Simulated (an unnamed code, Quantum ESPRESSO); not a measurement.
## Cu (Fm-3m): electron–phonon coupling with Quantum ESPRESSO

What λ does ph.x give for Cu (Fm-3m), and how does it hang on the broadening?

Program: the unnamed code and Quantum ESPRESSO 7.5. Level of theory: DFT PBE, scalar-relativistic, plane waves, PAW, in the first sound run; inputs show where later runs differ. Results are calculated unless marked as measured.

Report form: the programs' logs are mostly left out.

In doubt: a PseudoDojo file used here is known to give poor structures and forces (step 5), which bears on pressures, cells, forces and phonons.

**1. The starting structure**

It takes space group Fm-3m (No. 225, cubic). Conventional cell: a = 3.615 Å, b = 3.615 Å, c = 3.615 Å, α = 90.00°, β = 90.00°, γ = 90.00°. Cu has 12 Cu at 2.56 Å nearest.

**2. Relaxing cell and atoms**

The structure is brought to rest under this functional.

Contents of input.yaml:

```yaml
crystal:
  lattice:
    - [0.0, 1.8075, 1.8075]
    - [1.8075, 0.0, 1.8075]
    - [1.8075, 1.8075, 0.0]
  atoms:
    - { symbol: Cu, position: [0.0, 0.0, 0.0] }
kpoints:
  mp_grid: { grid: [14, 14, 14] }
hamiltonian:
  xc: pbe
scf:
  occupations: { method: gaussian, width: 0.1 }
output:
  forces: true
  stress: true
  eigenvalues: true
relax:
  adjacent_minimum: "off"
  f_tol: 0.005
  max_steps: 80
  cell: { stress_tol: 0.05 }
```

Started as:

```
$ dft run input.yaml --threads 4 --pin off --max-ram 8192MiB --backend cpu --events-out ev --progress --plain --runs-dir out
```

The job ended after 1.8 s (4 threads of Arm Neoverse V2, shared host; peak memory 0.29 GiB).

Relaxation path:

```tsv
step	energy less that of the first step (eV)	largest force component (eV/Å)	pressure (GPa)	volume (Å³)
1	0.0000	0.0000	1.83	11.81
2	-0.0006	0.0000	0.91	11.88
3	-0.0007	0.0000	0.02	11.96
4	-0.0008	0.0000	0.01	11.96
```

The log counts 1 steps on a newly chosen plane-wave basis, not all of them marked here; energy and pressure can jump at such steps.

```tsv
conventional cell, symmetrised	before	after	change
a (Å)	3.615	3.630	+0.4 %
b (Å)	3.615	3.630	+0.4 %
c (Å)	3.615	3.630	+0.4 %
volume (Å³/atom)	11.81	11.96	+1.3 %
```

The relaxed structure:

```cif
data_structure
_symmetry_space_group_name_H-M 'P 1'
_symmetry_Int_Tables_number 1
_cell_length_a 2.5668
_cell_length_b 2.5668
_cell_length_c 2.5668
_cell_angle_alpha 60.000
_cell_angle_beta 60.000
_cell_angle_gamma 60.000
_cell_volume 11.96
loop_
_atom_site_label
_atom_site_type_symbol
_atom_site_fract_x
_atom_site_fract_y
_atom_site_fract_z
_atom_site_occupancy
Cu1 Cu 0.00000 0.00000 0.00000 1
```

This step gave:

```
pressure          : 0.007587 GPa
volume per atom   : 11.96 Å³
metallic on mesh  : yes
gap on the k-mesh : 0 eV
```

The largest force is now zero by symmetry and the largest stress component 0.0076 GPa.

**3. Second program, ground state**

ph.x needs a tightly converged ground state on the same k mesh; the cell is that of the step before.

This step: DFT PBE, scalar-relativistic, plane waves, GBRV ultrasoft pseudopotentials (Quantum ESPRESSO 7.5).

Contents of pw.in:

```
&CONTROL
  calculation = 'scf'
  prefix      = 'x'
  outdir      = './tmp'
  pseudo_dir  = './pseudo'
  tprnfor     = .true.
  tstress     = .true.
/
&SYSTEM
  ibrav       = 0
  nat         = 1
  ntyp        = 1
  ecutwfc     = 52.0
  ecutrho     = 416.0
  occupations = 'smearing'
  smearing    = 'fd'
  degauss     = 0.00734986
  nbnd        = 17
/
&ELECTRONS
  conv_thr    = 1.0d-11
  mixing_beta = 0.5
/
ATOMIC_SPECIES
 Cu     63.5460  Cu.upf
CELL_PARAMETERS angstrom
     0.000000000    1.815032820    1.815032820
     1.815032820    0.000000000    1.815032820
     1.815032820    1.815032820    0.000000000
ATOMIC_POSITIONS crystal
 Cu     0.000000000   0.000000000   0.000000000
K_POINTS automatic
 15 15 15 0 0 0
```

Started as:

```
$ OMP_NUM_THREADS=1 mpirun -n 4 pw.x -nk 4 -in pw.in > pw.x.log
```

This step gave:

- pressure: -0.858 GPa

With these potentials, mesh and smearing the cell is at -0.86 GPa.

**4. Second program, linear response: Fermi–Dirac smearing of 0.1 eV**

ph.x gives each mode's frequency and linewidth; λ of a mode follows from Gaussian double-delta sums over the k mesh, here at four widths.

Contents of ph.in:

```
phonons and couplings
&INPUTPH
  prefix          = 'x'
  outdir          = './tmp'
  tr2_ph          = 1.0d-15
  fildyn          = 'x.dyn'
  fildvscf        = 'dvscf'
  ldisp           = .true.
  nq1             = 3
  nq2             = 3
  nq3             = 3
  electron_phonon = 'simple'
  el_ph_ngauss    = 0
  el_ph_sigma     = 0.00734986
  el_ph_nsigma    = 4
  alpha_mix(1)    = 0.5
  amass(1)        = 63.546
/
```

Started as:

```
$ OMP_NUM_THREADS=1 mpirun -n 4 ph.x -nk 4 -in ph.in > ph.x.log
```

Numbers from this step:

```yaml
highest_frequency_solved_or_plainly_interpolated: 216.4 cm⁻¹
omega_log_against_width: 24.28, 22.21, 20.71, 19.94 meV, at widths 0.1 to 0.4 eV
```

As ph.x prints them, no sum rule imposed; at the zone centre the sum is no linewidth. Double-delta sums:

```tsv
q1	q2	q3	star	mode	omega (meV)	lambda_q, sigma 0.1 eV	lambda_q, sigma 0.2 eV	lambda_q, sigma 0.3 eV	lambda_q, sigma 0.4 eV	half width at sigma 0.2 (meV)
0	0	0	1	1	0.8673	0	0	0	0	0
0	0	0	1	2	0.8673	0	0	0	0	0
0	0	0	1	3	0.8673	0	0	0	0	0
0	0	0.3333	8	1	12.2	1.00e-4	0.0043	0.0221	0.0378	3.31e-4
0	0	0.3333	8	2	12.2	1.00e-4	0.0043	0.0221	0.0378	3.31e-4
0	0	0.3333	8	3	26.83	1.00e-4	0.0051	0.0132	0.0184	0.001944
0	0.3333	0.3333	6	1	18.19	0	3.00e-4	0.0031	0.0107	4.14e-5
0	0.3333	0.3333	6	2	18.19	0	3.00e-4	0.0031	0.0107	4.14e-5
0	0.3333	0.3333	6	3	26.58	0.0169	0.0048	0.0053	0.0107	0.00182
0	0.3333	-0.3333	12	1	17.61	0.0341	0.0864	0.0881	0.0824	0.01439
0	0.3333	-0.3333	12	2	25.27	0.0779	0.0494	0.0358	0.0329	0.01696
0	0.3333	-0.3333	12	3	25.5	0.1461	0.1167	0.0971	0.0938	0.04082
```

Mean over the q mesh without its centre; few wavevectors enter, so none of the widths can be taken as converged. Table of coupling constant λ, lambda by Gaussian width:

```tsv
Gaussian width (eV)	coupling constant λ, lambda
0.100	0.123
0.200	0.122
0.300	0.122
0.400	0.133
```

λ runs from 0.123 at 0.1 eV to 0.133 at 0.4 eV.

**5. Deformation potentials: PseudoDojo files, cutoff 1251.72 eV, Fermi–Dirac smearing of 0.1 eV**

The exported deformation potentials allow the same Gaussian double-delta sums that other programs print.

This step: DFT PBE, scalar-relativistic, plane waves, PseudoDojo norm-conserving pseudopotentials (unnamed code).

Contents of input.yaml:

```yaml
crystal:
  lattice:
    - [0.0, 1.8150328204, 1.8150328204]
    - [1.8150328204, 0.0, 1.8150328204]
    - [1.8150328204, 1.8150328204, 0.0]
  atoms:
    - { symbol: Cu, position: [0.0, 0.0, 0.0] }
kpoints:
  mp_grid: { grid: [10, 10, 10] }
hamiltonian:
  xc: pbe
  pseudopotentials: { kind: nc, accuracy: standard }
scf:
  occupations: { method: fermi_dirac, width: 0.1 }
  n_extra_bands: 10
output:
  eigenvalues: true
basis:
  ecutwfc: 1251.724
phonons:
  method: dfpt
  qmesh: [2, 2, 2]
  temperatures: { t_max: 1000, t_step: 50 }
  qpath:
    path:
      - [[0.0, 0.0, 0.0], [0.5, 0.0, 0.5], [0.625, 0.25, 0.625]]
      - [[0.375, 0.375, 0.75], [0.0, 0.0, 0.0], [0.5, 0.5, 0.5], [0.5, 0.25, 0.75], [0.5, 0.0, 0.5]]
    npoints: 10
  electron_phonon_deformation_potentials: { window_half_width: 2.5 }
```

Started as:

```
$ dft run input.yaml --threads 4 --pin off --max-ram 8192MiB --backend cpu --events-out ev --progress --plain --runs-dir out
```

Elapsed: 12 s, on 4 threads; peak memory 1.2 GiB; 45 s of CPU time.

Numbers from this step:

```yaml
zero_point_energy: 0.03028 eV/cell
share_of_imaginary_modes_in_the_plain_interpolation_between_solved_wavevectors: 0
highest_frequency_solved_or_plainly_interpolated: 246.1 cm⁻¹
debye_temperature_second_moment: 315 K
```

Allen's double-delta sum on the run's k mesh, delta = exp(-(x/sigma)^2)/(sigma sqrt(pi)); at the zone centre the sum is no linewidth. Double-delta sums:

```tsv
q1	q2	q3	star	mode	omega (meV)	lambda_q, sigma 0.05 eV	lambda_q, sigma 0.1 eV	lambda_q, sigma 0.2 eV	lambda_q, sigma 0.3 eV	lambda_q, sigma 0.4 eV	half width at sigma 0.2 (meV)	<D²> at sigma 0.2 ((eV/Å)²)	nesting at sigma 0.2 (1/eV²)
0	0	-0.5	4	1	14.31	7.97e-65	6.34e-19	1.27e-6	3.74e-4	0.002617	2.28e-7	2.664	4.15e-7
0	0	-0.5	4	2	14.31	7.97e-65	6.34e-19	1.27e-6	3.74e-4	0.002617	2.28e-7	2.664	4.15e-7
0	0	-0.5	4	3	30.51	4.58e-65	3.64e-19	7.28e-7	2.16e-4	0.00156	5.97e-7	6.962	4.15e-7
0	-0.5	-0.5	3	1	20.79	0.2503	0.2133	0.1411	0.1162	0.0944	0.05368	1.114	0.2331
0	-0.5	-0.5	3	2	20.79	0.2503	0.2133	0.1411	0.1162	0.0944	0.05368	1.114	0.2331
0	-0.5	-0.5	3	3	29.65	1.19e-10	1.36e-4	0.005065	0.009701	0.01176	0.003921	0.08139	0.2331
```

Mean over the q mesh without its centre; few wavevectors enter, so none of the widths can be taken as converged. Table of coupling constant λ, lambda by Gaussian width:

```tsv
Gaussian width (eV)	coupling constant λ, lambda
0.050	0.215
0.100	0.183
0.200	0.123
0.300	0.104
0.400	0.0898
```

Among the solved wavevectors the lowest mode, translations apart, is 115 cm⁻¹, so these are real on this k mesh.

**6. Results**

```
phonon run of the rows without a label of their own                                               : PBE, q 2×2×2, k 10×10×10
softest mode on the q mesh                                                                        : 115 cm⁻¹ at q = (0, 0.5, 0)
highest frequency, solved or plainly interpolated                                                 : 246 cm⁻¹
coupling λ by Gaussian sums at 0.2 eV, Quantum ESPRESSO, GBRV, cutoff 707 eV, q 3×3×3, k 15×15×15 : 0.122
coupling λ by Gaussian sums at 0.2 eV, the unnamed code, PseudoDojo, cutoff 1252 eV, q 2×2×2, k 10×10×10    : 0.123
```

In words: Under gradient-corrected functionals ph.x can misplace modes where the density is low; no frozen-phonon run checks these frequencies. In the last run that gave them, λ from the Gaussian sums still varies by a factor of 2.0 between widths of 0.1 and 0.4 eV; these sums hold few wavevectors and leave out the zone centre.

[Logs are printed without paths, hosts, clocks, repeated set-up lines and the standing remarks that a program may print on its own settings, such as how far it seeks lower states.]

[Hosts, paths, dates, database ids (printed as entryN), source tags and the programs' standing remarks are cut or masked in the printed files.]
